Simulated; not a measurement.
# Decaying states in the gap of CaCl2, part 2 of 2

Wanted: the complex bands of CaCl2 across its gap.

PBE DFT, plane waves, PAW files (the session's first sound run).

So far, gap on the k-mesh (eV): step 2 (the bulk crystal and its band edges) 4.87; step 3 (complex bands, plane (110), k-mesh 9×9×9) 4.92.

## 5. Complex bands, plane (111), k-mesh 7×7×7

Level of this step: PBE DFT, plane waves, PAW files; complex bands by layer matching along the plane's normal.

The same for the (111) plane, at (0, 0), (-0.5, 0) and (0.5, 0) (two of them one point), to see how the decay depends on direction.

input.yaml

```yaml
crystal:
  lattice:
    - [4.7446458573, 0.0, 0.0]
    - [2.3723229286, 4.1089838444, 0.0]
    - [0.0, 2.7393225629, 3.8739871202]
  atoms:
    - { symbol: Ca, position: [0.0, 0.0, 0.0] }
    - { symbol: Cl, position: [0.25, 0.5, 0.75] }
    - { symbol: Cl, position: [0.75, 0.5, 0.25] }
kpoints:
  mp_grid: { grid: [7, 7, 7] }
scf:
  occupations: { method: fixed }
hamiltonian:
  xc: pbe
output:
  eigenvalues: true
  transmission:
    leads: [[0, 0]]
    kpoints: [[0.0, 0.0], [-0.5, 0.0], [0.5, 0.0]]
    e_range: [-1.0, 5.87]
    de: 0.14
```

Started as:

```console
$ dft run input.yaml --threads 2 --pin off --max-ram 4096MiB --backend cpu --events-out ev --progress --plain --runs-dir out
```

Numbers of over 12 decimals in the logs are rounded to 6 here.

What it wrote:

```text
[...]
Crystal: 3 atoms, lattice volume = 75.526 Å³
Basis set: ecut = 420 eV, 1459 PW (Γ)
Bands: 16, of which v1, the nominal top of the filled ones, is band 12 counted from 1 (11 counted from 0)
Symmetry: 48 space group operations
[...]
k-points: 20 of 343
[...]
SCF iter   1: F=—  HF=-3982.926934 eV  |F-HF|=—  |Δ(HF+E_count)|=         —  Δρ=6.55e-4  dr2=2.80e-4  ethr=1.77e-3  ⟨swp⟩=5.0  Hψ=1602  notcnv=0  defer=29
[...]
SCF iter   6: F=-3982.927117 eV  HF=-3982.927117 eV  |F-HF|=6.95e-9  |Δ(HF+E_count)|=   1.02e-7  Δρ=1.06e-6  dr2=9.77e-10  ethr=1.34e-10  ⟨swp⟩=5.1  Hψ=1711  notcnv=0
SCF 1 converged in 6 iterations: F = -3982.927117 eV  dr2 = 9.77e-10
[...]
transmission: 7 of 21 steps passed
transmission: 14 of 21 steps passed
transmission: 21 of 21 steps passed
SCF converged after 6 iterations
Free energy (F): -3982.927117 eV
[...]
Internal energy: -3982.927117 eV  (E = F + TS)
E sigma→0 (E₀):  -3982.927117 eV
Fermi energy:    3.359761 eV
[...]
--- Band table (eV; the first three rows and the last of 20) ---
  k-point 0: bands = [... 8 lower, 0.9255, 2.8914, 2.8914, 2.8914, 8.6806, 8.6967, 8.6967, 10.8863]
  k-point 1: bands = [... 8 lower, 1.0417, 2.6191, 2.7472, 2.7472, 8.8317, 8.8317, 9.1545, 10.3163]
  k-point 2: bands = [... 8 lower, 1.2920, 2.0939, 2.4035, 2.4035, 9.0490, 9.0490, 9.5564, 10.5126]
  k-point 19: bands = [... 8 lower, 1.2206, 2.4543, 2.9678, 3.1843, 8.6474, 9.4675, 9.6276, 9.7889]
--- Transmission ---
  basis      : 163 plane waves across, 7 finite elements along
  points     : 3, as listed
[...]
crystal 0  : Cl2Ca1, at the sites [0, 0], period 3.8740 Å: whole cells are its period
[...]
channels       : 0.000000e0 a spin
[...]
slowest decay  : 0.4021 /Å at (0.0000, 0.0000)
```

Elapsed: 70 s, on 2 threads of Arm Neoverse N1, shared host; peak memory 0.42 GiB.

This step gave:

```yaml
free_energy: -3982.9271 eV
fermi_energy: 3.360 eV
gap_on_the_k_mesh: 4.959 eV
level_to_which_the_leads_are_filled: 2.479 eV from the Fermi level
decay_constant_at_the_filling_level_zone_centre: 0.4021 Å⁻¹
decay_constant_at_the_filling_level_slowest_listed_point: 0.4021 Å⁻¹
```

K parallel (0, 0); values up to 1.5 1/Å, a degenerate pair printed once or twice; energies at which all values exceed this have no row. Im kz of the slowest decaying states against energy, zero at the highest filled level on the SCF mesh:

```csv
energy (eV),decay 1 (Å⁻¹),decay 2 (Å⁻¹),decay 3 (Å⁻¹),decay 4 (Å⁻¹)
-1.00,0.643,0.999,-,-
-0.72,0.658,0.996,-,-
-0.30,0.165,0.234,0.669,0.993
-0.02,0.254,0.360,0.672,0.990
0.40,0.326,0.462,0.671,0.985
0.68,0.356,0.504,0.668,0.980
1.10,0.385,0.545,0.660,0.970
1.38,0.397,0.563,0.653,0.962
1.80,0.406,0.578,0.640,0.947
2.08,0.407,0.581,0.629,0.935
2.36,0.405,0.581,0.617,0.921
2.78,0.395,0.573,0.596,0.897
3.06,0.384,0.562,0.581,0.878
3.48,0.362,0.539,0.554,0.845
3.76,0.342,0.517,0.534,0.819
4.18,0.304,0.474,0.500,0.773
4.46,0.271,0.433,0.474,0.736
4.88,0.201,0.343,0.429,0.666
5.16,0.125,0.231,0.392,0.605
5.58,0.323,0.454,0.976,1.45
5.86,0.256,0.280,0.944,1.42
```

K parallel (-0.5, 0); values up to 1.5 1/Å, a degenerate pair printed once or twice; energies at which all values exceed this have no row. Table of Im kz of the slowest decaying states by energy, zero at the highest filled level on the SCF mesh:

```csv
energy (eV),decay 1 (Å⁻¹),decay 2 (Å⁻¹),decay 3 (Å⁻¹),decay 4 (Å⁻¹)
-1.000,0.555,0.920,1.15,1.31
-0.440,0.511,0.860,1.11,1.23
-0.020,0.392,0.475,0.824,1.08
0.540,0.338,0.568,0.574,0.787
0.960,0.438,0.616,0.675,0.767
1.520,0.518,0.677,0.745,0.797
1.940,0.551,0.698,0.703,0.730
2.500,0.561,0.633,0.700,0.708
3.060,0.521,0.612,0.676,0.684
3.480,0.472,0.600,0.650,0.663
4.040,0.386,0.575,0.605,0.628
4.460,0.291,0.546,0.562,0.595
5.020,0.486,0.490,0.536,0.606
5.440,0.413,0.415,0.419,0.469
```

K parallel (0.5, 0); values up to 1.5 1/Å, a degenerate pair printed once or twice; energies at which all values exceed this have no row. Im kz of the slowest decaying states against energy, zero at the highest filled level on the SCF mesh:

```
energy (eV)  decay 1 (Å⁻¹)  decay 2 (Å⁻¹)  decay 3 (Å⁻¹)  decay 4 (Å⁻¹)
      -1.00          0.555          0.920           1.15           1.31
      -0.72          0.543          0.889           1.13           1.27
      -0.30          0.231          0.310          0.465          0.847
      -0.02          0.392          0.475          0.824           1.08
       0.40          0.290          0.536          0.550          0.795
       0.68          0.377          0.585          0.609          0.780
       1.10          0.463          0.631          0.708          0.761
       1.38          0.503          0.662          0.750          0.802
       1.80          0.543          0.698          0.725          0.735
       2.08          0.558          0.676          0.705          0.724
       2.36          0.563          0.644          0.703          0.714
       2.78          0.546          0.620          0.690          0.697
       3.06          0.521          0.612          0.676          0.684
       3.48          0.472          0.600          0.650          0.663
       3.76          0.433          0.590          0.629          0.647
       4.18          0.359          0.567          0.592          0.618
       4.46          0.291          0.546          0.562          0.595
       4.88         0.0776          0.504          0.510          0.553
       5.16          0.465          0.468          0.517          0.554
       5.58          0.323          0.380          0.385          0.436
       5.86          0.278          0.284          0.323          0.590
```

At the listed wavevectors the last open channel is at -0.02 eV and the next at +5.02 eV on the grid. At +2.50 eV, the grid energy nearest the filling level (the middle of the gap on the SCF mesh), the slowest state at the listed wavevectors decays with κ = 0.402 Å⁻¹, its amplitude falling by e over 2.5 Å; the first such run, plane (110), gave 0.380 Å⁻¹.

## 6. Decay over the two-dimensional zone, plane (111), k-mesh 7×7×7

The listed points could miss the slowest state, so one energy near mid-gap is solved on a mesh of 12×12.

input.yaml, the sections that differ from step 5:

```yaml
output:
  eigenvalues: true
  transmission: { leads: [[0, 0]], kmesh: [12, 12], e_range: [2.43, 2.44], de: 0.05 }
# crystal, kpoints, scf, hamiltonian: as in step 5
```

What it wrote:

```text
[...]
Crystal: 3 atoms, lattice volume = 75.526 Å³
Basis set: ecut = 420 eV, 1459 PW (Γ)
Bands: 16, of which v1, the nominal top of the filled ones, is band 12 counted from 1 (11 counted from 0)
Symmetry: 48 space group operations
[...]
k-points: 20 of 343
[...]
SCF iter   1: F=—  HF=-3982.926934 eV  |F-HF|=—  |Δ(HF+E_count)|=         —  Δρ=6.55e-4  dr2=2.80e-4  ethr=1.77e-3  ⟨swp⟩=5.0  Hψ=1602  notcnv=0  defer=29
[...]
SCF iter   6: F=-3982.927117 eV  HF=-3982.927117 eV  |F-HF|=6.95e-9  |Δ(HF+E_count)|=   1.02e-7  Δρ=1.06e-6  dr2=9.77e-10  ethr=1.34e-10  ⟨swp⟩=5.1  Hψ=1711  notcnv=0
SCF 1 converged in 6 iterations: F = -3982.927117 eV  dr2 = 9.77e-10
[...]
transmission: 20 of 95 steps passed
transmission: 40 of 95 steps passed
[...]
transmission: 95 of 95 steps passed
SCF converged after 6 iterations
Free energy (F): -3982.927117 eV
[...]
Internal energy: -3982.927117 eV  (E = F + TS)
E sigma→0 (E₀):  -3982.927117 eV
Fermi energy:    3.359761 eV
[...]
--- Band table (eV; the first three rows and the last of 20) ---
  k-point 0: bands = [... 8 lower, 0.9255, 2.8914, 2.8914, 2.8914, 8.6806, 8.6967, 8.6967, 10.8863]
  k-point 1: bands = [... 8 lower, 1.0417, 2.6191, 2.7472, 2.7472, 8.8317, 8.8317, 9.1545, 10.3163]
  k-point 2: bands = [... 8 lower, 1.2920, 2.0939, 2.4035, 2.4035, 9.0490, 9.0490, 9.5564, 10.5126]
  k-point 19: bands = [... 8 lower, 1.2206, 2.4543, 2.9678, 3.1843, 8.6474, 9.4675, 9.6276, 9.7889]
--- Transmission ---
  basis      : 163 plane waves across, 5 finite elements along
  points     : 19, standing for a mesh of 12 x 12
[...]
crystal 0  : Cl2Ca1, at the sites [0, 0], period 3.8740 Å: whole cells are its period
[...]
channels       : 0.000000e0 a spin
[...]
slowest decay  : 0.4034 /Å at (0.0000, 0.0000)
```

Run time: 22 s. Hardware: 2 threads; peak memory 0.43 GiB; 35 s of CPU time.

This step gave:

| Item | Value |
| --- | --- |
| least decay constant on the mesh | 0.4034 Å⁻¹ |

Slowest decay constant (1/Å; 0 where a channel is open) over k1 and k2. At 2.4300 eV from the Fermi level.

Values, 12 rows by 12 columns:
```
0.573 0.554 0.570 0.570 0.554 0.573 0.567 0.584 0.580 0.580 0.584 0.567
0.592 0.570 0.565 0.570 0.592 0.584 0.584 0.577 0.568 0.577 0.584 0.584
0.578 0.570 0.570 0.578 0.580 0.577 0.527 0.550 0.550 0.527 0.577 0.580
0.592 0.554 0.592 0.580 0.568 0.550 0.489 0.523 0.489 0.550 0.568 0.580
0.573 0.573 0.584 0.577 0.550 0.523 0.452 0.452 0.523 0.550 0.577 0.584
0.562 0.567 0.584 0.527 0.489 0.452 0.403 0.452 0.489 0.527 0.584 0.567
0.573 0.584 0.577 0.550 0.523 0.452 0.452 0.523 0.550 0.577 0.584 0.573
0.592 0.580 0.568 0.550 0.489 0.523 0.489 0.550 0.568 0.580 0.592 0.554
0.578 0.580 0.577 0.527 0.550 0.550 0.527 0.577 0.580 0.578 0.570 0.570
0.592 0.584 0.584 0.577 0.568 0.577 0.584 0.584 0.592 0.570 0.565 0.570
0.573 0.567 0.584 0.580 0.580 0.584 0.567 0.573 0.554 0.570 0.570 0.554
0.562 0.573 0.592 0.578 0.592 0.573 0.562 0.573 0.592 0.578 0.592 0.573
```
Columns: k1 (b1) from -0.5 to 0.417; rows upwards: k2 (b2) from -0.5 to 0.417.

The least value on the mesh is 0.403 Å⁻¹ at +2.43 eV. At that energy the listed points give about 0.403 Å⁻¹ by interpolation, so the mesh holds no clearly slower state.

## 7. A check of the settings

This step: PBE DFT, plane waves, PAW files; complex bands by layer matching along the plane's normal; changed: output.transmission.bias = [0.5], scf.max_iter = 80.

This run repeats an earlier one, its twin (the complex run, plane (110)), with two settings changed (scf.max_iter, output.transmission.bias; files written aside). The setting was drawn as a possible misstep, on purpose. Where the input is shown as a difference, that is against the step before, not the twin.

input.yaml

```yaml
crystal:
  lattice:
    - [4.7446458573, 0.0, 0.0]
    - [0.0, 6.70994252, 0.0]
    - [2.3723229286, 3.35497126, 2.3723229286]
  atoms:
    - { symbol: Ca, position: [0.0, 0.0, 0.0] }
    - { symbol: Cl, position: [0.5, 0.25, 0.0] }
    - { symbol: Cl, position: [0.5, 0.75, 0.0] }
kpoints:
  mp_grid: { grid: [9, 9, 9] }
scf:
  occupations: { method: fixed }
  max_iter: 80
hamiltonian:
  xc: pbe
output:
  eigenvalues: true
  transmission:
    leads: [[0, 0]]
    kpoints: [[0.0, 0.0], [-0.5, 0.0]]
    e_range: [-1.0, 5.87]
    de: 0.17
    bias: [0.5]
```

What it wrote:

```text
Error: YAML parse error: error: line 24 column 5: unknown field `bias`, expected one of leads, temperature, e_range, de, kmesh, mesh_tolerance, kpoints, reduced_basis
  --> <input>:24:5
   |
22 |     e_range: [-1.0, 5.87]
23 |     de: 0.17
24 |     bias: [0.5]
   |     ^ unknown field `bias`, expected one of leads, temperature, e_range, de, kmesh, mesh_tolerance, kpoints, reduced_basis
```

Run time: 0.03 s. Hardware: 2 threads; peak memory 0.04 GiB.

The input was rejected at the start.

The program's message: “Error: YAML parse error: error: line 24 column 5: unknown field `bias`, expected one of leads, temperature, e_range, de, kmesh, mesh_tolerance, kpoints, reduced_basis”

The change that led to it: output.transmission.bias = [0.5].

## 8. What came out

```yaml
band_gap: 4.87 eV
least_decay_constant_at_mid_gap_normal_to_110: 0.380 Å⁻¹
least_decay_constant_at_mid_gap_normal_to_111: 0.402 Å⁻¹
least_decay_constant_on_a_mesh_normal_to_110: 0.379 Å⁻¹
least_decay_constant_on_a_mesh_normal_to_111: 0.403 Å⁻¹
```

With PBE, the slowest decay at the wavevectors tried is κ = 0.380 Å⁻¹, normal to (110). Through such a film the transmission near mid-gap falls as exp(−2κd), a factor of ten every 3.0 Å. The directions tried decay at nearly the same rate. A free electron under a barrier of half the gap would need a mass of 0.23 mₑ to decay at this rate. A semilocal functional narrows gaps, so real decay constants are likely larger.

[Logs are printed without paths, hosts, clocks, repeated set-up lines and the standing remarks that a program may print on its own settings, such as how far it seeks lower states.]

[Hosts, paths, dates, database ids (printed as entryN), source tags and the programs' standing remarks are cut or masked in the printed files.]
